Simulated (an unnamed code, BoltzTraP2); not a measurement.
# Band extrema and thermoelectric coefficients of CsPbCl3

Aim: where do the bands of CsPbCl3 have their extrema, how heavy are electrons and holes, and what Seebeck coefficient follows?

Method: DFT PBEsol, scalar-relativistic, plane waves, PAW, in the unnamed code.

## Step 1: The structure

It takes space group Pm-3m (No. 221, cubic). The conventional cell has a = 5.605 Å, b = 5.605 Å, c = 5.605 Å, α = 90.00°, β = 90.00°, γ = 90.00°. Cs has 12 Cl at 3.96 Å nearest. Nearest to Pb lie 6 Cl at 2.80 Å. Cl has 2 Pb at 2.80 Å and 4 Cs at 3.96 Å nearest. Farther neighbours and most contacts between anions are not listed.

## Step 2: A first look on a coarse mesh

A coarse mesh with broad smearing shows cheaply whether there is a gap and how far the cell is from rest. The later settings follow from it.

Contents of input.yaml:

```yaml
crystal:
  lattice:
    - [5.605, 0.0, 0.0]
    - [0.0, 5.605, 0.0]
    - [0.0, 0.0, 5.605]
  atoms:
    - { symbol: Cs, position: [0.0, 0.0, 0.0] }
    - { symbol: Pb, position: [0.5, 0.5, 0.5] }
    - { symbol: Cl, position: [0.5, 0.5, 0.0] }
    - { symbol: Cl, position: [0.0, 0.5, 0.5] }
    - { symbol: Cl, position: [0.5, 0.0, 0.5] }
kpoints:
  mp_grid: { grid: [4, 4, 4] }
hamiltonian:
  xc: pbesol
scf:
  occupations: { method: gaussian, width: 0.05 }
output:
  forces: true
  stress: true
  eigenvalues: true
```

Launch:

```bash
> dft run input.yaml --threads 4 --pin off --max-ram 9216MiB --backend cpu --events-out ev --progress --plain --runs-dir out
```

Numbers of over 12 decimals in the logs are rounded to 6 here.

Output:

```text
Engine: dft, aarch64-unknown-linux-gnu
Pseudopotentials: kind: paw
Pseudopotential: Cs, paw, valence charge 9, recommended cutoff 420 eV (normal), Cs.paw
Pseudopotential: Pb, paw, valence charge 14, recommended cutoff 420 eV (normal), Pb.paw
Pseudopotential: Cl, paw, valence charge 7, recommended cutoff 420 eV (normal), Cl.paw
Functional definition: PBEsol
  exchange = pbesol_x
  correlation = pbesol_c
Crystal: 5 atoms, lattice volume = 176.087 Å³
Basis set: ecut = 420 eV, 3407 PW (Γ), exchange–correlation on 80×80×80 points (8 copies of the dense FFT grid, shifted against one another)
Bands: 27, of which v1, the nominal top of the filled ones, is band 22 counted from 1 (21 counted from 0)
Symmetry: 48 space group operations
Space group: Pm-3m (ITA 221), of the structure as read, at distance tolerance 5.6e-5 Å
k-points: 10 of 64
Non-local potential: Cs, projectors of the file, l = 0: 3, l = 1: 2, l = 2: 2, l = 3: 2
Non-local potential: Pb, projectors of the file, l = 0: 2, l = 1: 2, l = 2: 2, l = 3: 2
Non-local potential: Cl, projectors of the file, l = 0: 2, l = 1: 2, l = 2: 2
PAW form: soft (Blöchl's): semilocal exchange-correlation on the pseudo side does not see the compensation charge
PAW frozen core: Cs, regenerated for the run's functional, and the local potential with it (the file was generated under x = pbe(κ = 0.804, μ = 0.219515), c = pbe(β = 0.066725))
PAW frozen core: Pb, regenerated for the run's functional, and the local potential with it (the file was generated under x = pbe(κ = 0.804, μ = 0.219515), c = pbe(β = 0.066725))
PAW frozen core: Cl, regenerated for the run's functional, and the local potential with it (the file was generated under x = pbe(κ = 0.804, μ = 0.219515), c = pbe(β = 0.066725))
PAW one-centre angular grid: Cs, 194 points (default); XC on 64 Gauss nodes
PAW one-centre angular grid: Pb, 590 points (default); XC on 64 Gauss nodes
PAW one-centre angular grid: Cl, 110 points (default); XC on 64 Gauss nodes
Initial density: superposition of atomic densities (neutral atoms: chi_scale 0, normalization atom), corrected by the library's trained network
Initial wavefunctions: pseudopotential atomic-orbital guess
Functional: x = pbesol(κ = 0.804, μ = 0.123457), c = pbesol(β = 0.046)
SCF iter   1: F=—  HF=-20530.607542 eV  |F-HF|=—  |Δ(HF+E_count)|=         —  Δρ=2.90e-3  dr2=2.33e-2  ethr=1.77e-3  ⟨swp⟩=7.9  Hψ=1398  notcnv=0
preconditioner: auto → Resta (q_TF=auto, 2.165 Å⁻¹)  ε∞=2.9  [insulator: Δε(μ)=1.740 eV  Ē_g=13.110 eV  σ=0.050 eV  W_gap=1.00  n_scr=26 (ndim 8)  ℏωp=18.1 eV  f_vac=0.062  D(μ)=0.00/eV (n_scr^D=0)  ε∞_Penn≈2.9]
SCF iter   2: F=—  HF=-20530.599987 eV  |F-HF|=—  |Δ(HF+E_count)|=   7.56e-3  Δρ=9.94e-4  dr2=2.00e-3  ethr=5.29e-5  ⟨swp⟩=2.0  Hψ=470  notcnv=0  defer=2
SCF iter   3: F=—  HF=-20530.599684 eV  |F-HF|=—  |Δ(HF+E_count)|=   3.02e-4  Δρ=3.21e-4  dr2=1.48e-4  ethr=4.54e-6  ⟨swp⟩=2.2  Hψ=468  notcnv=0  defer=3
SCF iter   4: F=—  HF=-20530.599742 eV  |F-HF|=—  |Δ(HF+E_count)|=   5.78e-5  Δρ=8.86e-5  dr2=1.56e-5  ethr=3.35e-7  ⟨swp⟩=1.9  Hψ=458  notcnv=0  defer=3
SCF iter   5: F=—  HF=-20530.599755 eV  |F-HF|=—  |Δ(HF+E_count)|=   1.33e-5  Δρ=1.64e-5  dr2=5.06e-7  ethr=3.54e-8  ⟨swp⟩=2.0  Hψ=379  notcnv=0  defer=3
SCF iter   6: F=-20530.599756 eV  HF=-20530.599756 eV  |F-HF|=1.02e-8  |Δ(HF+E_count)|=   1.05e-6  Δρ=2.09e-6  dr2=1.23e-8  ethr=2.27e-10  ⟨swp⟩=10.8  Hψ=1395  notcnv=0
SCF 1 converged in 6 iterations: F = -20530.599756 eV  dr2 = 1.23e-8
  greatest PAW one-centre occupation: 0.983 electrons in one spin orbital (limit 2), on the Pb atom at site 1 (counted from 0), in its partial waves of l = 2
SCF converged after 6 iterations
Free energy (F): -20530.599756 eV
Harris-Foulkes:  -20530.599756 eV  (|F-HF|=1.02e-8)
Internal energy: -20530.599756 eV  (E = F + TS)
E sigma→0 (E₀):  -20530.599756 eV
Fermi energy:    4.919766 eV
--- Per-component energies (eV) ---
  E_band       = -237.579571
  E_kinetic    = 911.617585
  E_local      = -2669.505823  (includes V_loc(G=0)·N_el)
  E_nonlocal   = 470.254058
  E_hartree    = 1008.434574
  E_xc         = -710.523060
  E_vxc        = -623.741164  (∫ρ·V_xc dr)
  E_paw        = -17161.119685  (= ΣΔE_a)
  E_vpaw       = -343.074401  (= ΣTr[D̂ρ^β])
  E_aug_tail   = 0.000326  (compensation charges beyond the density's cutoff)
  E_ewald      = -2380.199303
  E_core_change = 0.441573  (= ΣΔE_core)
  E_smearing   = -0.000000  (= −TS)
  E_closure    = -0.000000  (closes the sum)
  Σ components = -20530.599756   (vs F -20530.599756, Δ=0.00e0)
--- Forces (eV/Å), atoms counted from 1 ---
  atom   1  Cs    -0.00000000     0.00000000     0.00000000
  atom   2  Pb     0.00000000     0.00000000     0.00000000
  atom   3  Cl    -0.00000000    -0.00000000    -0.00000000
  atom   4  Cl     0.00000000     0.00000000     0.00000000
  atom   5  Cl    -0.00000000     0.00000000    -0.00000000
  max |Σ_I F_I| component: 3.91e-29 eV/Å
--- Stress (GPa, compression-positive) ---
        0.278067      -0.000000       0.000000
       -0.000000       0.278067       0.000000
       -0.000000       0.000000       0.278067
  P = ⅓ Tr σ = 0.2781 GPa (2.781 kbar)
--- Band table (eV; the first three rows and the last of 10) ---
  k-point 0: bands = [... 18 lower, 1.3825, 1.4918, 1.4918, 1.4918, 7.2263, 8.2190, 8.2190, 9.1082, ... 1 higher]
  k-point 1: bands = [... 18 lower, 1.3312, 1.4356, 1.4356, 1.5830, 7.7420, 8.5516, 8.6320, 8.7716, ... 1 higher]
  k-point 2: bands = [... 18 lower, 1.2803, 1.3788, 1.3788, 2.3275, 6.9354, 8.6061, 9.1504, 9.2553, ... 1 higher]
  k-point 9: bands = [... 18 lower, 1.8193, 1.8193, 1.8193, 4.0232, 5.8179, 5.8179, 5.8179, 8.9923, ... 1 higher]
```

Elapsed: 1.6 s, on 4 threads of Arm Neoverse V2, shared host; peak memory 0.48 GiB; 3.8 s of CPU time.

In the SCF lines HF is the Harris–Foulkes energy and dr2 the Hartree energy of the density residual, in eV; the loop may stop once dr2 is under the threshold and the program's other checks hold. Hψ counts applications of the Hamiltonian.

This step gave:

* free energy: -20530.5998 eV
* pressure: 0.2781 GPa
* energy per atom: -4106.1200 eV
* volume per atom: 35.22 Å³
* VBM k: -0.5, -0.5, -0.5
* CBM k: -0.5, -0.5, -0.5
* gap on the ground-state mesh: 1.795 eV
* direct gap on the ground-state mesh: 1.795 eV

The cell starts near rest (0.3 GPa), and the mesh shows a gap of 1.79 eV.

## Step 3: Run at the given cell

The cell keeps its given size, so that the results do not carry the functional's error in volume. Symmetry or small forces leave the ions in place.

input.yaml, the sections that differ from step 2:

```yaml
kpoints:
  mp_grid: { grid: [6, 6, 6] }
scf:
  occupations: { method: gaussian, width: 0.02 }
output:
  forces: true
  stress: true
  eigenvalues: true
  populations: true
  write_density: true
  write_potential: true
  elf: true
  volumetric_format: npy
# crystal, hamiltonian: as in step 2
```

Output:

```text
[...]
Crystal: 5 atoms, lattice volume = 176.087 Å³
Basis set: ecut = 420 eV, 3407 PW (Γ), exchange–correlation on 80×80×80 points (8 copies of the dense FFT grid, shifted against one another)
Bands: 27, of which v1, the nominal top of the filled ones, is band 22 counted from 1 (21 counted from 0)
Symmetry: 48 space group operations
[...]
k-points: 20 of 216
[...]
SCF iter   1: F=—  HF=-20530.632431 eV  |F-HF|=—  |Δ(HF+E_count)|=         —  Δρ=3.14e-3  dr2=2.73e-2  ethr=1.77e-3  ⟨swp⟩=8.3  Hψ=2871  notcnv=0
[...]
SCF iter   6: F=-20530.623308 eV  HF=-20530.623308 eV  |F-HF|=9.31e-9  |Δ(HF+E_count)|=   1.11e-6  Δρ=1.89e-6  dr2=9.90e-9  ethr=2.27e-10  ⟨swp⟩=14.4  Hψ=4473  notcnv=0
SCF 1 converged in 6 iterations: F = -20530.623308 eV  dr2 = 9.90e-9
[...]
SCF converged after 6 iterations
Free energy (F): -20530.623308 eV
[...]
Internal energy: -20530.623308 eV  (E = F + TS)
E sigma→0 (E₀):  -20530.623308 eV
Fermi energy:    4.920995 eV
[...]
--- Stress (GPa, compression-positive) ---
        0.187195       0.000000       0.000000
        0.000000       0.187195       0.000000
        0.000000       0.000000       0.187195
  P = ⅓ Tr σ = 0.1872 GPa (1.872 kbar)
--- Band table (eV; the first three rows and the last of 20) ---
  k-point 0: bands = [... 18 lower, 1.3775, 1.4866, 1.4866, 1.4866, 7.2248, 8.2174, 8.2174, 9.1073, ... 1 higher]
  k-point 1: bands = [... 18 lower, 1.3520, 1.4585, 1.4585, 1.4944, 7.4866, 8.4021, 8.4146, 9.1919, ... 1 higher]
  k-point 2: bands = [... 18 lower, 1.3009, 1.4022, 1.4022, 1.8274, 7.6643, 8.3257, 8.8710, 8.9613, ... 1 higher]
  k-point 19: bands = [... 18 lower, 1.8140, 1.8140, 1.8140, 4.0212, 5.8210, 5.8210, 5.8210, 8.9913, ... 1 higher]
--- Löwdin populations: 5 sites ---
  site symbol       q [e]
     0     Cs      8.1974
     1     Pb     13.3075
     2     Cl      7.4504
     3     Cl      7.4504
     4     Cl      7.4504
  spilling = 0.003272 (of n_electrons = 44.000000)
```

Elapsed: 1.9 s, on 4 threads; peak memory 0.52 GiB; 6.9 s of CPU time.

Numbers from this step:

```yaml
free_energy: -20530.6233 eV
pressure: 0.1872 GPa
energy_per_atom: -4106.1247 eV
gap_on_the_ground_state_mesh: 1.800 eV
direct_gap_on_the_ground_state_mesh: 1.800 eV
```

ELF in the ac plane at fractional y = 0.500, with atoms of Pb and Cl within 0.2 Å of it. It is the smooth field of the valence electrons, not physical close to the nuclei.

Values, 16 rows by 16 columns, each cell a mean:
```
0.00 0.01 0.05 0.30 0.67 0.84 0.86 0.68 0.57 0.79 0.87 0.79 0.52 0.15 0.02 0.00
0.02 0.01 0.02 0.14 0.47 0.75 0.84 0.83 0.82 0.84 0.82 0.65 0.31 0.06 0.01 0.02
0.19 0.11 0.04 0.04 0.18 0.45 0.63 0.71 0.73 0.69 0.56 0.32 0.09 0.03 0.06 0.15
0.56 0.44 0.20 0.05 0.05 0.13 0.23 0.30 0.31 0.28 0.19 0.09 0.04 0.09 0.31 0.52
0.81 0.74 0.52 0.18 0.07 0.14 0.23 0.27 0.28 0.26 0.20 0.10 0.09 0.32 0.65 0.79
0.88 0.86 0.74 0.38 0.14 0.28 0.41 0.41 0.40 0.42 0.37 0.20 0.19 0.56 0.82 0.87
0.73 0.83 0.81 0.50 0.20 0.36 0.38 0.17 0.11 0.26 0.42 0.26 0.28 0.69 0.84 0.79
0.38 0.72 0.82 0.55 0.22 0.38 0.28 0.04 0.01 0.11 0.40 0.28 0.31 0.73 0.82 0.57
0.56 0.77 0.82 0.53 0.21 0.38 0.32 0.08 0.04 0.17 0.41 0.27 0.30 0.71 0.83 0.68
0.85 0.86 0.79 0.44 0.17 0.32 0.42 0.32 0.28 0.38 0.41 0.23 0.23 0.63 0.84 0.86
0.86 0.82 0.65 0.28 0.10 0.21 0.32 0.38 0.38 0.36 0.28 0.14 0.13 0.45 0.75 0.84
0.70 0.60 0.34 0.09 0.05 0.10 0.17 0.21 0.22 0.20 0.14 0.07 0.05 0.18 0.47 0.67
0.35 0.23 0.08 0.03 0.09 0.28 0.44 0.53 0.55 0.50 0.38 0.18 0.05 0.04 0.14 0.30
0.06 0.03 0.02 0.08 0.34 0.65 0.79 0.82 0.82 0.81 0.74 0.52 0.20 0.04 0.02 0.05
0.01 0.01 0.03 0.23 0.60 0.82 0.86 0.77 0.72 0.83 0.86 0.74 0.44 0.11 0.01 0.01
0.00 0.01 0.06 0.35 0.70 0.86 0.85 0.56 0.38 0.73 0.88 0.81 0.56 0.19 0.02 0.00
```
Columns run along a (5.6 Å), rows up along c (5.6 Å). Atoms in or near the plane, at fractional coordinates: Pb at (0.50, 0.50), Cl at (0.50, 0.00), Cl at (0.00, 0.50).

Electrostatic potential energy in the ac plane at fractional y = 0.500, with atoms of Pb and Cl within 0.2 Å of it. With pseudopotentials it is smooth inside the atoms' cores, unlike the true potential.

Values in eV, 16 rows by 16 columns, each cell a mean:
```
  8   8   9   9   8   2 -24 -43 -46 -38 -10   6   8   9   9   8
  9   9   9   9   8   5  -6 -23 -28 -16   1   7   9   9   9   9
  9   9   9   9   8   7   4   0  -2   2   6   8   9   9   9   9
  8   9   9   8   8   7   5   4   3   4   6   7   8   9   9   8
  5   6   8   8   7   4   1  -3  -5  -1   3   6   7   8   7   6
-13  -5   4   6   5   0 -16 -30 -33 -25  -7   3   6   6   1 -10
-41 -30  -6   4   3 -10 -34 -35 -33 -37 -25  -1   4   2 -16 -38
-46 -41 -14   2   2 -17 -37 -27 -22 -33 -33  -5   3  -2 -28 -46
-45 -37 -11   3   2 -14 -36 -31 -27 -35 -30  -3   4   0 -23 -43
-29 -16   0   5   4  -4 -26 -36 -37 -34 -16   1   5   4  -6 -24
  0   4   6   7   6   3  -4 -14 -17 -10   0   4   7   7   5   2
  8   8   8   8   7   6   4   2   2   3   5   7   8   8   8   8
  9   9   9   9   8   7   5   3   2   4   6   8   8   9   9   9
  9   9   9   9   8   6   0 -11 -14  -6   4   8   9   9   9   9
  8   9   9   9   8   4 -16 -37 -41 -30  -5   6   9   9   9   8
  8   8   9   9   8   0 -29 -45 -46 -41 -13   5   8   9   9   8
```
Columns run along a (5.6 Å; values clipped at the 3rd and 97th percentile), rows up along c (5.6 Å). Atoms in or near the plane, at fractional coordinates: Pb at (0.50, 0.50), Cl at (0.50, 0.00), Cl at (0.00, 0.50).

Valence density in the ac plane at fractional y = 0.500, with atoms of Pb and Cl within 0.2 Å of it. It is the smooth field of the valence electrons, not physical close to the nuclei.

Values in e/Å³, 16 rows by 16 columns, each cell a mean:
```
0.0 0.0 0.0 0.0 0.1 0.5 1.4 1.5 1.1 1.6 1.0 0.3 0.1 0.0 0.0 0.0
0.0 0.0 0.0 0.0 0.1 0.3 0.8 1.4 1.5 1.2 0.6 0.2 0.1 0.0 0.0 0.0
0.0 0.0 0.0 0.0 0.1 0.2 0.4 0.6 0.6 0.5 0.2 0.1 0.0 0.0 0.0 0.0
0.1 0.1 0.1 0.0 0.0 0.1 0.2 0.3 0.3 0.2 0.1 0.1 0.0 0.0 0.1 0.1
0.3 0.3 0.1 0.1 0.1 0.1 0.2 0.4 0.4 0.3 0.2 0.1 0.1 0.1 0.2 0.3
1.1 0.8 0.4 0.2 0.1 0.3 0.7 1.4 1.7 1.1 0.5 0.2 0.1 0.2 0.6 1.0
1.6 1.5 0.8 0.3 0.2 0.6 1.9 4.3 5.1 3.3 1.1 0.3 0.2 0.5 1.2 1.6
0.5 1.5 1.1 0.4 0.3 0.8 3.0 7.0 8.5 5.1 1.7 0.4 0.3 0.6 1.5 1.1
1.1 1.6 1.0 0.4 0.3 0.7 2.5 5.7 7.0 4.3 1.4 0.4 0.3 0.6 1.4 1.5
1.5 1.2 0.6 0.2 0.2 0.4 1.2 2.5 3.0 1.9 0.7 0.2 0.2 0.4 0.8 1.4
0.6 0.4 0.2 0.1 0.1 0.2 0.4 0.7 0.8 0.6 0.3 0.1 0.1 0.2 0.3 0.5
0.2 0.1 0.1 0.0 0.1 0.1 0.2 0.3 0.3 0.2 0.1 0.1 0.0 0.1 0.1 0.1
0.0 0.0 0.0 0.0 0.0 0.1 0.2 0.4 0.4 0.3 0.2 0.1 0.0 0.0 0.0 0.0
0.0 0.0 0.0 0.0 0.1 0.2 0.6 1.0 1.1 0.8 0.4 0.1 0.1 0.0 0.0 0.0
0.0 0.0 0.0 0.0 0.1 0.4 1.2 1.6 1.5 1.5 0.8 0.3 0.1 0.0 0.0 0.0
0.0 0.0 0.0 0.0 0.2 0.6 1.5 1.1 0.5 1.6 1.1 0.3 0.1 0.0 0.0 0.0
```
Columns run along a (5.6 Å), rows up along c (5.6 Å). Atoms in or near the plane, at fractional coordinates: Pb at (0.50, 0.50), Cl at (0.50, 0.00), Cl at (0.00, 0.50).

## Step 4: Bands over the whole zone

A mesh of 10×10×10 points at fixed density shows where the extrema lie and feeds the interpolation.

input.yaml, the sections that differ from step 3:

```yaml
kpoints:
  mp_grid: { grid: [6, 6, 6] }
  band_path:
    path:
      - [[0.0, 0.0, 0.0], [0.0, 0.5, 0.0], [0.5, 0.5, 0.0], [0.0, 0.0, 0.0], [0.5, 0.5, 0.5], [0.0, 0.5, 0.0]]
      - [[0.5, 0.5, 0.5], [0.5, 0.5, 0.0]]
    npoints: 8
scf:
  occupations: { method: gaussian, width: 0.01 }
  n_extra_bands: 11
output:
  eigenvalues: true
  boltztrap: { nscf_kmesh: [10, 10, 10] }
checkpoint:
  read: start.run
  write: ck
  compress: false
  write_wavefunctions: false
  write_every: 100000
# crystal, hamiltonian: as in step 3
```

Output:

```text
Warning: checkpoint.read: basis.xc_grid differs: saved 2, current 1 (points along each axis for each point of the dense box; where the key is left out runs that use forces, runs that use the stress, dielectric runs by a finite field, finite-displacement phonons, runs of phonons.displacement_patterns under a GGA or a meta-GGA, phonons by method: dfpt, dielectric runs by the response, runs on support functions, runs on [...]
[...]
Crystal: 5 atoms, lattice volume = 176.087 Å³
Basis set: ecut = 420 eV, 3407 PW (Γ)
Bands: 33, of which v1, the nominal top of the filled ones, is band 22 counted from 1 (21 counted from 0)
Symmetry: 48 space group operations
[...]
k-points: 20 of 216
[...]
iter 1 solved again at ethr=3.58e-7 eV; its pass at ethr=3.10e-3 eV (dr2=1.57e-4 eV) is discarded
SCF iter   1: F=—  HF=-20530.623356 eV  |F-HF|=—  |Δ(HF+E_count)|=         —  Δρ=2.03e-6  dr2=8.40e-9  ethr=3.58e-7  ⟨swp⟩=4.8  Hψ=5547  notcnv=0
eigensolver tolerance schedule: the retry pair's looser diagonalisation over-reported the residual by 18737.36 of it (diagonalisation noise at an unbounded share of the residual, at the tolerance the schedule requests for it); recorded, not acted on — ethr = c·dr2/N_el stays at c = 1.0e-1
[...]
SCF iter   2: F=—  HF=-20530.623358 eV  |F-HF|=—  |Δ(HF+E_count)|=   2.37e-6  Δρ=1.14e-6  dr2=3.56e-9  ethr=1.91e-11  ⟨swp⟩=6.6  Hψ=2788  notcnv=0
SCF iter   3: F=-20530.623358 eV  HF=-20530.623358 eV  |F-HF|=1.42e-10  |Δ(HF+E_count)|=   6.04e-9  Δρ=3.65e-7  dr2=2.88e-10  ethr=8.10e-12  ⟨swp⟩=1.0  Hψ=1668  notcnv=0
SCF 1 converged in 3 iterations: F = -20530.623358 eV  dr2 = 2.88e-10
[...]
NSCF: frozen V_eff on 50 k-points
[...]
SCF converged after 3 iterations
Free energy (F): -20530.623358 eV
[...]
Internal energy: -20530.623358 eV  (E = F + TS)
E sigma→0 (E₀):  -20530.623358 eV
Fermi energy:    4.921037 eV
[...]
--- Band table (eV; the first three rows and the last of 20) ---
  k-point 0: bands = [... 18 lower, 1.3776, 1.4866, 1.4866, 1.4866, 7.2251, 8.2178, 8.2178, 9.1073, ... 7 higher]
  k-point 1: bands = [... 18 lower, 1.3520, 1.4585, 1.4585, 1.4944, 7.4868, 8.4025, 8.4150, 9.1918, ... 7 higher]
  k-point 2: bands = [... 18 lower, 1.3009, 1.4022, 1.4022, 1.8274, 7.6643, 8.3259, 8.8714, 8.9616, ... 7 higher]
  k-point 19: bands = [... 18 lower, 1.8140, 1.8140, 1.8140, 4.0212, 5.8210, 5.8210, 5.8210, 8.9912, ... 7 higher]
```

Elapsed: 5.6 s, on 4 threads; peak memory 0.5 GiB.

Numbers from this step:

```
free energy : -20530.6234 eV
```

Electronic bands along the path, in eV, zero at the Fermi level of the run; v1 is the highest filled band, c1 the lowest empty one:

```csv
point,v4,v3,v2,v1,c1,c2,c3,c4
Γ,-3.54,-3.43,-3.43,-3.43,2.30,3.30,3.30,4.19
halfway,-3.60,-3.49,-3.49,-3.34,2.82,3.63,3.71,3.85
X,-3.65,-3.55,-3.55,-2.60,2.02,3.68,4.23,4.33
halfway,-3.64,-3.56,-3.30,-2.36,1.75,3.08,4.11,4.16
M,-3.73,-3.67,-3.12,-1.72,1.50,1.50,3.92,4.40
halfway,-3.56,-3.53,-3.33,-3.17,3.07,3.25,3.62,4.07
Γ,-3.54,-3.43,-3.43,-3.43,2.30,3.30,3.30,4.19
halfway,-3.35,-3.35,-3.33,-3.03,2.91,2.91,2.98,3.87
R,-3.11,-3.11,-3.11,-0.90,0.90,0.90,0.90,4.07
halfway,-3.40,-3.36,-3.26,-2.17,1.47,2.67,2.82,4.20
X,-3.65,-3.55,-3.55,-2.60,2.02,3.68,4.23,4.33
jump to R,-3.11,-3.11,-3.11,-0.90,0.90,0.90,0.90,4.07
halfway,-3.34,-3.34,-3.11,-1.52,1.20,1.20,2.48,4.44
M,-3.73,-3.67,-3.12,-1.72,1.50,1.50,3.92,4.40
```

The path shows a direct gap of 1.80 eV (valence top at R, conduction bottom at R).

[end of part 1 of 2]

[Launcher and loader lines and one remark on files are left out of these logs.]

[Logs are printed without paths, hosts, clocks, repeated set-up lines and the standing remarks that a program may print on its own settings, such as how far it seeks lower states.]

[Hosts, paths, dates, database ids (printed as entryN), source tags and the programs' standing remarks are cut or masked in the printed files.]
